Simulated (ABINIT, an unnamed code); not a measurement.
# A GW run on TlCl (Fm-3m) in ABINIT, with inputs changed, part 2 of 2

Aim: change inputs of a GW run on TlCl (Fm-3m) and see what moves.

ABINIT 10.8.3; LDA and many-body steps on it, plane waves. Known limits of the many-body steps: not at the basis limit; exchange with frozen shells missing; no spin-orbit coupling.

So far. Step 2 (Screening, 4×4×4 mesh, 91 bands, screening to 141.5 eV): Local fields lower ε∞ by 19 %. Step 3 (Base): The gap on the mesh goes from 2.18 eV to 3.80 eV, a correction of +1.62 eV.

## Step 5: Screening cutoff above the file's

Level of this step: G0W0 on LDA, plane waves, norm-conserving pseudopotentials (ABINIT).

Contents of run.abi:

```
acell 3*1.0 Angstrom
rprim 
  0.000000000000 3.219550764400 3.219550764400
  3.219550764400 0.000000000000 3.219550764400
  3.219550764400 3.219550764400 0.000000000000
ntypat 2
znucl 81 17
natom 2
typat 1 2
xred 
  0.000000000000 0.000000000000 0.000000000000
  0.500000000000 0.500000000000 0.500000000000
pp_dirpath "pseudos"
pseudos "Tl.upf, Cl.upf"
ecut 27
ngkpt 4 4 4
nshiftk 1
shiftk 0 0 0
kptopt 1
chksymbreak 0
istwfk *1
occopt 1
irdwfk 1
optdriver 4
nband 91
gwcalctyp 0
ecutsigx 27
symsigma 1
nkptgw 2
kptgw 
  0.5000000000 0.0000000000 0.0000000000
  0.0000000000 0.0000000000 0.0000000000
bdgw 
  8 13
  8 13
ecuteps 20.8
irdscr 1
ppmodel 1
indata_prefix "in"
outdata_prefix "out"
tmpdata_prefix "tmp"
```

Run with:

```console
OMP_NUM_THREADS=1 mpirun -n 4 abinit run.abi > log
```

What it wrote:

```text
.Version 10.8.3 of ABINIT. v10.8.2 released Aug 2026.

 Symmetries : space group Fm -3 m (#225); Bravais cF (face-center cubic)
[... echo of the input left out ...]
== DATASET  1 ==================================================================
-   mpi_nproc: 4, omp_nthreads: 1 (-1 if OMP is not activated)

--- !DatasetInfo
iteration_state: {dtset: 1, }
dimensions: {natom: 2, nkpt: 8, mband: 91, nsppol: 1, nspinor: 1, nspden: 1, mpw: 3042, }
cutoff_energies: {ecut:  27.0, pawecutdg:  -1.0, }
electrons: {nelect:   2.00000000E+01, charge:   0.00000000E+00, occopt:   1.00000000E+00, tsmear:   1.00000000E-02, }

 SIGMA: Calculation of the GW corrections

 Based on a program developped by R.W. Godby, V. Olevano, G. Onida, and L. Reining.
 Incorporated in ABINIT by V. Olevano, G.-M. Rignanese, and M. Torrent.
.Using double precision arithmetic ; gwpc =  8

[... cell and pseudopotentials left out ...]
--------------------------------------------------------------------------------

 ==== K-mesh for the wavefunctions ====
 Number of points in the irreducible wedge :     8
[... list of points left out ...]
 Together with 48 symmetry operations and time-reversal symmetry
 yields    64 points in the full Brillouin Zone.

 ==== Q-mesh for screening function ====
 Number of points in the irreducible wedge :     8
[... list of points left out ...]
 Together with 48 symmetry operations and time-reversal symmetry
 yields    64 points in the full Brillouin Zone.

 vcoul_init : cutoff-mode = AUXILIARY_FUNCTION
 q-points for optical limit:   1
     1)      0.000010    0.000020    0.000030
 setmesh: FFT mesh size selected  =    45x   45x   45
          total number of points  =        91125

 Number of electrons calculated from density =   20.0000; Expected =   20.0000
[...]
number of omega for Sigma on real axis              0
 max omega for Sigma on real axis  [eV]           0.00
 zcut for avoiding poles [eV]                     0.10

 EPSILON^-1 parameters (SCR file):
 dimension of the eps^-1 matrix on file            259
 dimension of the eps^-1 matrix used               259
 number of plane-waves for wavefunctions          2975
 number of bands                                    91
 number of q-points in IBZ                           8
 number of frequencies                               2
 number of real frequencies                          1
 number of imag frequencies                          1

 matrix elements of self-energy operator (all in [eV])

 Perturbative Calculation

--- !SelfEnergy_ee
iteration_state: {dtset: 1, }
kpoint     : [   0.500,    0.000,    0.000, ]
spin       : 1
KS_gap     :    2.175
QP_gap     :    3.798
Delta_QP_KS:    1.622
data: !SigmaeeData |
     Band     E0 <VxcDFT>   SigX SigC(E0)      Z dSigC/dE  Sig(E)    E-E0       E
        8  -0.881 -13.991 -18.257   2.957   0.769  -0.300 -14.998  -1.008  -1.888
        9  -0.881 -13.991 -18.257   2.957   0.769  -0.300 -14.998  -1.008  -1.888
       10   0.742 -14.388 -17.213   1.525   0.789  -0.267 -15.414  -1.026  -0.285
[...]
--- !SelfEnergy_ee
iteration_state: {dtset: 1, }
kpoint     : [   0.000,    0.000,    0.000, ]
spin       : 1
KS_gap     :    8.549
QP_gap     :   10.493
Delta_QP_KS:    1.944
data: !SigmaeeData |
     Band     E0 <VxcDFT>   SigX SigC(E0)      Z dSigC/dE  Sig(E)    E-E0       E
[...]
12   7.496 -10.428  -6.253  -3.119   0.806  -0.240  -9.576   0.852   8.348
       13   7.496 -10.428  -6.253  -3.119   0.806  -0.240  -9.576   0.852   8.348

== END DATASET(S) ==============================================================
================================================================================

 -outvars: echo values of variables after computation  --------
           etotal      0.0000000000E+00
            nband          91
             nkpt           8
          spgroup         225
 [... the other variables as echoed above ...]

 Calculation completed.
```

The run ended normally, though the input holds a fault or crude settings.

The fault put into this input: screening cutoff above the file's. It printed a gap of 3.80 eV, the value of the sound run: the program fell back on what its files hold, so an unchanged gap is no proof of convergence.

## Step 6: The runs together

```
            run   mesh  bands  screening cutoff (eV)  DFT gap (eV)  gap on the mesh (eV)  direct (eV)  ε∞ used
           base  4×4×4     91                  141.5         2.175                 3.798        3.798     4.52
exchange cutoff  4×4×4     91                  141.5         2.175                 3.539        3.539     4.52
```

## Step 7: Summary of results

| Property | Result |
| --- | --- |
| base | 3.798 eV |
| exchange cutoff | 3.539 eV |
| known limits | not at the basis limit; exchange with frozen shells missing; no spin-orbit coupling |

**Reading.** Exchange cutoff: −0.259 eV against base (keys changed: ecutsigx). Bands and cutoff are finite, so the gap is not at the basis limit. The miss can reach some tenths of an eV and take either sign; the mesh is an error of its own. In the G0W0 runs levels were corrected at 2 k points alone, so a gap called «on the mesh» is the least over those, and an edge elsewhere would be missed. Where an edge is built on 6p states of lead, bismuth or thallium, scalar-relativistic gaps usually stand too wide, by a few tenths to over one eV. The norm-conserving file of at least one element keeps a d shell over frozen s and p shells of the same row. Exchange with those shells is missing from the self-energy, an error of 0.3 to 0.9 eV in cases checked, whose sign depends on which edge lies on those atoms. The many-body steps are scalar-relativistic: spin-orbit coupling is not in them.

[Paths, hosts, dates, memory and timing lines, banners, echoed tables and standing remarks are left out of the program output.]

[Logs are printed without paths, hosts, clocks, repeated set-up lines and the standing remarks that a program may print on its own settings, such as how far it seeks lower states.]

[Runs of the session that timed out or met a known fault of the program may be left out.]

[Hosts, paths, dates, database ids (printed as entryN), source tags and the programs' standing remarks are cut or masked in the printed files.]

[G0W0 gaps are taken among the corrected bands and points alone; a level outside them can change the order at an edge.]

[Where the unnamed code stands beside ABINIT at settings called matched, ABINIT's density can come from a denser mesh and the files from another edition; pairs whose starting gaps differed by over 0.03 eV were left out, so agreement reads better than it is.]
